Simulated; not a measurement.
# The vacancy V_Mg in MgSc2S4 (Fd-3m) at charge −2

How does the lattice of MgSc2S4 (Fd-3m) respond to V_Mg at charge −2, and which states lie at the filling edge? The model is a cell of 56 host atoms with 1 Mg taken out.

Calculated with an electronic-structure code; plane-wave PAW DFT, PBEsol and LDA; relaxation and single points of a defect supercell at fixed charge in a uniform background.

### Step 1. Starting point

The cell holds 55 atoms: 7 Mg, 16 Sc and 32 S. Cell: a = 10.581 Å, b = 10.581 Å, c = 10.581 Å, α = 90.0°, β = 90.0°, γ = 90.0°. It derives from MgSc2S4 (space group Fd-3m). Nearest the centre at fractional (0.250, 0.750, 0.750): S25 at 2.44 Å, S41 at 2.44 Å, S37 at 2.44 Å, S53 at 2.44 Å, Sc20 at 4.39 Å, Sc11 at 4.39 Å, Sc17 at 4.39 Å, Sc12 at 4.39 Å. The cell carries charge −2.

Screening for the image-charge correction: ε∞ = 6.61, ε0 = 15.67, from a response run on this crystal (DFPT, PBEsol) at that run's own cell.

The cell's shortest repeat is 10.6 Å.

### Step 2. Relaxation, PBEsol

Random displacements of about 0.05 Å break the site symmetry at the start, so that the relaxation can reach a distorted minimum if there is one. Forces are taken at one point at (¼, ¼, ¼). The cell holds 2 electrons more than the neutral one, with a uniform background that keeps it neutral on the whole.

Contents of qm2.relax/input.yaml:

```yaml
crystal:
  lattice:
    - [10.58071308, 0.0, 0.0]
    - [0.0, 10.58071308, 0.0]
    - [0.0, 0.0, 10.58071308]
  atoms:
    - { symbol: Mg, position: [0.0, 0.0, 0.0] }
    - { symbol: Mg, position: [0.0, 0.5, 0.5] }
    - { symbol: Mg, position: [0.5, 0.0, 0.5] }
    - { symbol: Mg, position: [0.5, 0.5, 0.0] }
    - { symbol: Mg, position: [0.25, 0.25, 0.25] }
    - { symbol: Mg, position: [0.75, 0.25, 0.75] }
    - { symbol: Mg, position: [0.75, 0.75, 0.25] }
    - { symbol: Sc, position: [0.125, 0.125, 0.625] }
    - { symbol: Sc, position: [0.125, 0.625, 0.125] }
    - { symbol: Sc, position: [0.625, 0.125, 0.125] }
    - { symbol: Sc, position: [0.625, 0.625, 0.625] }
    - { symbol: Sc, position: [0.375, 0.375, 0.625] }
    - { symbol: Sc, position: [0.375, 0.875, 0.125] }
    - { symbol: Sc, position: [0.875, 0.375, 0.125] }
    - { symbol: Sc, position: [0.875, 0.875, 0.625] }
    - { symbol: Sc, position: [0.375, 0.125, 0.875] }
    - { symbol: Sc, position: [0.375, 0.625, 0.375] }
    - { symbol: Sc, position: [0.875, 0.125, 0.375] }
    - { symbol: Sc, position: [0.875, 0.625, 0.875] }
    - { symbol: Sc, position: [0.125, 0.375, 0.875] }
    - { symbol: Sc, position: [0.125, 0.875, 0.375] }
    - { symbol: Sc, position: [0.625, 0.375, 0.375] }
    - { symbol: Sc, position: [0.625, 0.875, 0.875] }
    - { symbol: S, position: [0.38308278, 0.11691722, 0.11691722] }
    - { symbol: S, position: [0.38308278, 0.61691722, 0.61691722] }
    - { symbol: S, position: [0.88308278, 0.11691722, 0.61691722] }
    - { symbol: S, position: [0.88308278, 0.61691722, 0.11691722] }
    - { symbol: S, position: [0.36691722, 0.36691722, 0.86691722] }
    - { symbol: S, position: [0.36691722, 0.86691722, 0.36691722] }
    - { symbol: S, position: [0.86691722, 0.36691722, 0.36691722] }
    - { symbol: S, position: [0.86691722, 0.86691722, 0.86691722] }
    - { symbol: S, position: [0.36691722, 0.13308278, 0.63308278] }
    - { symbol: S, position: [0.36691722, 0.63308278, 0.13308278] }
    - { symbol: S, position: [0.86691722, 0.13308278, 0.13308278] }
    - { symbol: S, position: [0.86691722, 0.63308278, 0.63308278] }
    - { symbol: S, position: [0.11691722, 0.11691722, 0.38308278] }
    - { symbol: S, position: [0.11691722, 0.61691722, 0.88308278] }
    - { symbol: S, position: [0.61691722, 0.11691722, 0.88308278] }
    - { symbol: S, position: [0.61691722, 0.61691722, 0.38308278] }
    - { symbol: S, position: [0.38308278, 0.38308278, 0.38308278] }
    - { symbol: S, position: [0.38308278, 0.88308278, 0.88308278] }
    - { symbol: S, position: [0.88308278, 0.38308278, 0.88308278] }
    - { symbol: S, position: [0.88308278, 0.88308278, 0.38308278] }
    - { symbol: S, position: [0.13308278, 0.36691722, 0.63308278] }
    - { symbol: S, position: [0.13308278, 0.86691722, 0.13308278] }
    - { symbol: S, position: [0.63308278, 0.36691722, 0.13308278] }
    - { symbol: S, position: [0.63308278, 0.86691722, 0.63308278] }
    - { symbol: S, position: [0.13308278, 0.13308278, 0.86691722] }
    - { symbol: S, position: [0.13308278, 0.63308278, 0.36691722] }
    - { symbol: S, position: [0.63308278, 0.13308278, 0.36691722] }
    - { symbol: S, position: [0.63308278, 0.63308278, 0.86691722] }
    - { symbol: S, position: [0.11691722, 0.38308278, 0.11691722] }
    - { symbol: S, position: [0.11691722, 0.88308278, 0.61691722] }
    - { symbol: S, position: [0.61691722, 0.38308278, 0.61691722] }
    - { symbol: S, position: [0.61691722, 0.88308278, 0.11691722] }
  host:
    repeats: [1, 1, 1]
    atoms:
      - { symbol: Mg, position: [0.0, 0.0, 0.0] }
      - { symbol: Mg, position: [0.0, 0.5, 0.5] }
      # ... 54 more atoms of the perfect host
total_charge: -2
basis:
  ecutwfc: 420
  xc_grid: 2
hamiltonian:
  xc: pbesol
kpoints:
  mp_grid: { grid: [1, 1, 1], shift: [0.25, 0.25, 0.25] }
scf:
  occupations: { method: fixed }
  max_iter: 80
output:
  forces: true
  charged_corrections:
    epsilon: 6.61
    static_epsilon: 15.67
    defect_position: [0.25, 0.75, 0.75]
relax:
  f_tol: 0.02
  max_steps: 80
  random_displacement: { amplitude: 0.05, seed: 8255 }
checkpoint:
  write: "../qm2.relax.run"
  compress: false
  write_wavefunctions: true
  write_every: 100000
```

Run with:

```
$ dft run input.yaml --threads 4 --pin off --max-ram 14131MiB --backend cpu --events-out ev --progress --plain --runs-dir out
```

Numbers of over 12 decimals in the logs are rounded to 6 here.

Output:

```text
[... repeated set-up lines and file paths are left out, and long positions are rounded to six places ...]
Engine: dft, aarch64-unknown-linux-gnu
Pseudopotentials: kind: paw
Pseudopotential: Mg, paw, valence charge 10, recommended cutoff 420 eV (normal), Mg.paw
Pseudopotential: Sc, paw, valence charge 11, recommended cutoff 420 eV (normal), Sc.paw
Pseudopotential: S, paw, valence charge 6, recommended cutoff 420 eV (normal), S.paw
Functional definition: PBEsol
  exchange = pbesol_x
  correlation = pbesol_c
Crystal: 55 atoms, lattice volume = 1184.527 Å³
Basis set: ecut = 420 eV, 23031 PW (Γ), exchange–correlation on 144×144×144 points (8 copies of the dense FFT grid, shifted against one another)
Bands: 275, of which v1, the nominal top of the filled ones, is band 220 counted from 1 (219 counted from 0)
Symmetry: 1 space group operations
k-points: 1
Non-local potential: Mg, projectors of the file, l = 0: 3, l = 1: 2, l = 2: 1
Non-local potential: Sc, projectors of the file, l = 0: 3, l = 1: 2, l = 2: 3, l = 3: 1
Non-local potential: S, projectors of the file, l = 0: 2, l = 1: 2, l = 2: 2
PAW form: soft (Blöchl's): semilocal exchange-correlation on the pseudo side does not see the compensation charge
PAW frozen core: Mg, regenerated for the run's functional, and the local potential with it (the file was generated under x = pbe(κ = 0.804, μ = 0.219515), c = pbe(β = 0.066725))
PAW frozen core: Sc, regenerated for the run's functional, and the local potential with it (the file was generated under x = pbe(κ = 0.804, μ = 0.219515), c = pbe(β = 0.066725))
PAW frozen core: S, regenerated for the run's functional, and the local potential with it (the file was generated under x = pbe(κ = 0.804, μ = 0.219515), c = pbe(β = 0.066725))
PAW one-centre angular grid: Mg, 110 points (default); XC on 64 Gauss nodes
PAW one-centre angular grid: Sc, 590 points (default); XC on 64 Gauss nodes
PAW one-centre angular grid: S, 110 points (default); XC on 64 Gauss nodes
Initial density: superposition of atomic densities (neutral atoms scaled as one to the charged cell's electrons: chi_scale 0, normalization atom), corrected by the library's trained network
Initial wavefunctions: pseudopotential atomic-orbital guess
Functional: x = pbesol(κ = 0.804, μ = 0.123457), c = pbesol(β = 0.046)
SCF iter   1: F=—  HF=-75568.219075 eV  |F-HF|=—  |Δ(HF+E_count)|=         —  Δρ=9.39e-3  dr2=1.33e0  ethr=1.77e-3  ⟨swp⟩=4.0  Hψ=861  notcnv=0  defer=52
preconditioner: auto → Resta (q_TF=auto, 2.313 Å⁻¹)  ε∞=6.0  [insulator: Δε(μ)=1.975 eV  Ē_g=7.694 eV  n_scr=250 (ndim 8)  ℏωp=17.3 eV  f_vac=0.027  ε∞_Penn≈6.0]
SCF iter   2: F=—  HF=-75567.840679 eV  |F-HF|=—  |Δ(HF+E_count)|=   3.78e-1  Δρ=3.83e-3  dr2=2.38e-1  ethr=3.03e-4  ⟨swp⟩=3.0  Hψ=519  notcnv=0  defer=52
SCF iter   3: F=—  HF=-75567.774104 eV  |F-HF|=—  |Δ(HF+E_count)|=   6.66e-2  Δρ=1.31e-3  dr2=3.62e-2  ethr=5.41e-5  ⟨swp⟩=2.0  Hψ=324  notcnv=0  defer=53
SCF iter   4: F=—  HF=-75567.766272 eV  |F-HF|=—  |Δ(HF+E_count)|=   7.83e-3  Δρ=4.19e-4  dr2=3.36e-3  ethr=8.23e-6  ⟨swp⟩=3.0  Hψ=324  notcnv=0  defer=53
SCF iter   5: F=—  HF=-75567.767492 eV  |F-HF|=—  |Δ(HF+E_count)|=   1.22e-3  Δρ=1.44e-4  dr2=4.52e-4  ethr=7.63e-7  ⟨swp⟩=2.0  Hψ=453  notcnv=0  defer=53
SCF iter   6: F=—  HF=-75567.767673 eV  |F-HF|=—  |Δ(HF+E_count)|=   1.81e-4  Δρ=6.41e-5  dr2=9.23e-5  ethr=1.03e-7  ⟨swp⟩=2.0  Hψ=434  notcnv=0  defer=53
SCF iter   7: F=-75567.767714 eV  HF=-75567.767709 eV  |F-HF|=4.78e-6  |Δ(HF+E_count)|=   3.65e-5  Δρ=2.15e-5  dr2=8.95e-6  ethr=2.27e-9  ⟨swp⟩=3.0  Hψ=939  notcnv=0
SCF 1 converged in 7 iterations: F = -75567.767714 eV  dr2 = 8.95e-6
  greatest PAW one-centre occupation: 1.000 electrons in one spin orbital (limit 2), on the Mg atom at site 4 (counted from 0), in its partial waves of l = 0
relax step   1: F+E_penalty+E_count = -75567.76771427 eV  Δ(F+E_penalty+E_count) = +0.000e0 eV  max|allowed force component| = 8.218e-1 eV/Å  Δτ_max = 0.0000 Å  (7 SCF iters, dr2 threshold 1.00e-5 eV, accepted)
[... the SCF cycles and remarks between the steps are left out from here to the last step ...]
relax step   2: F+E_penalty+E_count = -75568.33896687 eV  Δ(F+E_penalty+E_count) = -5.713e-1 eV  max|allowed force component| = 3.182e-1 eV/Å  Δτ_max = 0.1269 Å  (6 SCF iters, dr2 threshold 4.22e-5 eV, accepted)
relax step   3: F+E_penalty+E_count = -75568.48083824 eV  Δ(F+E_penalty+E_count) = -1.419e-1 eV  max|allowed force component| = 1.995e-2 eV/Å  Δτ_max = 0.0589 Å  (6 SCF iters, dr2 threshold 6.33e-6 eV, accepted)
iter 1 solved again at ethr=4.45e-10 eV; its pass at ethr=3.10e-3 eV (dr2=1.96e-6 eV) is discarded
SCF iter   1: F=—  HF=-75568.482145 eV  |F-HF|=—  |Δ(HF+E_count)|=         —  Δρ=9.23e-6  dr2=1.96e-6  ethr=4.45e-10  ⟨swp⟩=1.0  Hψ=671  notcnv=0  defer=49
SCF iter   2: F=—  HF=-75568.480838 eV  |F-HF|=—  |Δ(HF+E_count)|=   1.31e-3  Δρ=5.05e-6  dr2=8.10e-7  ethr=4.45e-10  ⟨swp⟩=2.0  Hψ=439  notcnv=0  defer=49
SCF iter   3: F=—  HF=-75568.480839 eV  |F-HF|=—  |Δ(HF+E_count)|=   4.81e-7  Δρ=2.95e-6  dr2=2.72e-7  ethr=1.84e-10  ⟨swp⟩=2.0  Hψ=321  notcnv=0  defer=49
SCF iter   4: F=-75568.480839 eV  HF=-75568.480839 eV  |F-HF|=2.84e-9  |Δ(HF+E_count)|=   1.73e-7  Δρ=1.20e-6  dr2=1.95e-8  ethr=2.27e-11  ⟨swp⟩=3.0  Hψ=868  notcnv=0
SCF 4 converged in 4 iterations: F = -75568.480839 eV  dr2 = 1.95e-8
relax step   4: F+E_penalty+E_count = -75568.48083896 eV  Δ(F+E_penalty+E_count) = -7.154e-7 eV  max|allowed force component| = 1.992e-2 eV/Å  Δτ_max = 0.0000 Å  (4 SCF iters, accepted)
NSCF: frozen V_eff on 1 k-points
the band table was solved once a step of the walk had ended and its energy, with any forces and stress, was formed, with the checks that follow a solve (1156 applications of the Hamiltonian). They found nothing against the state; [...]
SCF converged after 4 iterations
Free energy (F): -75568.480839 eV
Harris-Foulkes:  -75568.480839 eV  (|F-HF|=2.84e-9)
Internal energy: -75568.480839 eV  (E = F + TS)
E sigma→0 (E₀):  -75568.480839 eV
Fermi energy:    5.651788 eV
--- Per-component energies (eV) ---
  E_band       = -5548.737022
  E_kinetic    = 8188.546080
  E_local      = -32686.219529  (includes V_loc(G=0)·N_el)
  E_nonlocal   = 2885.109787
  E_hartree    = 11713.317493
  E_xc         = -4984.848851
  E_vxc        = -5184.543612  (∫ρ·V_xc dr)
  E_paw        = -35561.648118  (= ΣΔE_a)
  E_vpaw       = -2178.271914  (= ΣTr[D̂ρ^β])
  E_aug_tail   = 0.000196  (compensation charges beyond the density's cutoff)
  E_ewald      = -25127.196712
  E_core_change = 4.458814  (= ΣΔE_core)
  E_smearing   = -0.000000  (= −TS)
  E_closure    = -0.000000  (closes the sum)
  E_deformation_potential = -26.590877  (in the stress; not in F)
  Σ components = -75568.480839   (vs F -75568.480839, Δ=0.00e0)
--- Forces (eV/Å), atoms counted from 1 ---
  atom   1  Mg    -0.00837072     0.01739930     0.01543494
  atom   2  Mg    -0.00213041    -0.00751426    -0.00561190
  [... 5 atoms left out ...]
  atom   8  Sc    -0.00788425     0.00098048    -0.00086187
  [... 3 atoms left out ...]
  atom  12  Sc    -0.00895973    -0.00180782     0.01082087
  atom  13  Sc    -0.00786838    -0.00304183    -0.00147316
  [... 1 atom left out ...]
  atom  15  Sc     0.00088118    -0.00666283     0.00553654
  [... 3 atoms left out ...]
  atom  19  Sc     0.00605803     0.00630146     0.00790478
  atom  20  Sc    -0.00299469     0.00757629    -0.00498190
  [... 4 atoms left out ...]
  atom  25  S     -0.00374170     0.00193341     0.00542311
  [... 11 atoms left out ...]
  atom  37  S      0.00571228     0.00644754    -0.00107582
  [... 3 atoms left out ...]
  atom  41  S      0.00481512     0.00140700     0.00500800
  [... 11 atoms left out ...]
  atom  53  S      0.00753080    -0.00384188    -0.00445140
  [... 2 atoms left out ...]
  max |Σ_I F_I| component: 2.29e-5 eV/Å
--- Charged-cell corrections in eV (Makov–Payne, q = -2.000 e, ε = 15.670) ---
  F (periodic)     = -75568.480839  (uncorrected; the corrections below are reported, never added to it)
  E_corr1          = +0.492836  (monopole, q²α_M/2εL)
  F Makov-Payne    = -75567.988003  (F + E_corr1; no measured alignment; for a localised charge, not one spread in a band: unchecked)
  no potential alignment in this run, which stands beside a crystal: run the host's input off dft write-host-input, and read the two finished runs by dft place-levels (neither reads a slab, a wire or a sheet, whose cell leaves a vacuum)
--- Band table (eV) ---
  k-point 0: bands = ["-68.7441", "-68.7424", "-68.7418", "-68.7335", [... 267 left out ...] "9.8260", "9.8279", "9.8743", "9.9410"]
--- Relaxed structure (4 steps of the walk, 4 accepted, 0 SCFs on fresh bases) ---
  F+E_penalty+E_count = -75568.48083896 eV   max|allowed force component| = 1.992e-2 eV/Å
  atoms:
    - { symbol: Mg, position: [0.003396, -0.003434, -0.002993] }
    - { symbol: Mg, position: [0.002886, 0.502464, 0.502749] }
    [... 5 atoms left out ...]
    - { symbol: Sc, position: [0.126121, 0.118849, 0.625332] }
    [... 3 atoms left out ...]
    - { symbol: Sc, position: [0.374975, 0.381759, 0.625791] }
    - { symbol: Sc, position: [0.374792, 0.873996, 0.118396] }
    [... 1 atom left out ...]
    - { symbol: Sc, position: [0.882353, 0.874410, 0.625962] }
    [... 3 atoms left out ...]
    - { symbol: Sc, position: [0.882139, 0.624884, 0.874479] }
    - { symbol: Sc, position: [0.126152, 0.381373, 0.874563] }
    [... 4 atoms left out ...]
    - { symbol: S, position: [0.384049, 0.616591, 0.617075] }
    [... 11 atoms left out ...]
    - { symbol: S, position: [0.116978, 0.616217, 0.883845] }
    [... 3 atoms left out ...]
    - { symbol: S, position: [0.383689, 0.882815, 0.883558] }
    [... 11 atoms left out ...]
    - { symbol: S, position: [0.117119, 0.883680, 0.616973] }
    [... 2 atoms left out ...]
```

The job ended after 53 s (4 threads of Arm Neoverse V2, shared host; peak memory 2 GiB).

The steps of the relaxation:

| step | energy less that of the first step (eV) | largest force component (eV/Å) |
| --- | --- | --- |
| 1 | 0.0000 | 0.8218 |
| 2 | -0.5713 | 0.3182 |
| 3 | -0.7131 | 0.0200 |
| 4 | -0.7131 | 0.0199 |

The atoms that moved most (Å, from the sites as typed, ahead of the random displacement, the mean shift of all atoms taken out):

| atom | dx | dy | dz | length |
| --- | --- | --- | --- | --- |
| Sc12 | -0.005 | 0.075 | 0.006 | 0.076 |
| Sc17 | -0.006 | 0.012 | 0.074 | 0.075 |
| Sc16 | -0.008 | -0.074 | -0.009 | 0.075 |
| Sc15 | 0.073 | -0.002 | 0.008 | 0.074 |
| Sc13 | -0.007 | -0.007 | -0.072 | 0.073 |
| Sc21 | 0.005 | -0.004 | 0.072 | 0.072 |
| Sc23 | -0.071 | -0.011 | -0.003 | 0.072 |
| Sc20 | 0.008 | 0.071 | -0.007 | 0.072 |

The largest force component ends at 0.0199 eV/Å, within the tolerance of 0.02 eV/Å. The energy fell by 0.71 eV, counted from the randomly displaced start.

Neighbours of the ideal centre at the end:

| atom | distance (Å) |
| --- | --- |
| S53 | 2.441 |
| S41 | 2.444 |
| S25 | 2.446 |
| S37 | 2.447 |
| Sc15 | 4.311 |
| Sc16 | 4.313 |
| Sc21 | 4.314 |
| Sc17 | 4.314 |
| Sc19 | 4.317 |
| Sc12 | 4.319 |
| Sc13 | 4.320 |
| Sc20 | 4.321 |
| Sc23 | 4.321 |
| Sc8 | 4.323 |
| Sc9 | 4.325 |
| Sc11 | 4.326 |

(Continued in part 2 of 2.)

[Logs are printed without paths, hosts, clocks, repeated set-up lines and the standing remarks that a program may print on its own settings, such as how far it seeks lower states.]

[Hosts, paths, dates, database ids (printed as entryN), source tags and the programs' standing remarks are cut or masked in the printed files.]

[A defect's name tells the site on which it was built; relaxed atoms can leave that site.]

[For some hosts the program warned that the k-mesh of the response run may be too coarse for force constants and the static dielectric constant; such warnings are not shown here.]
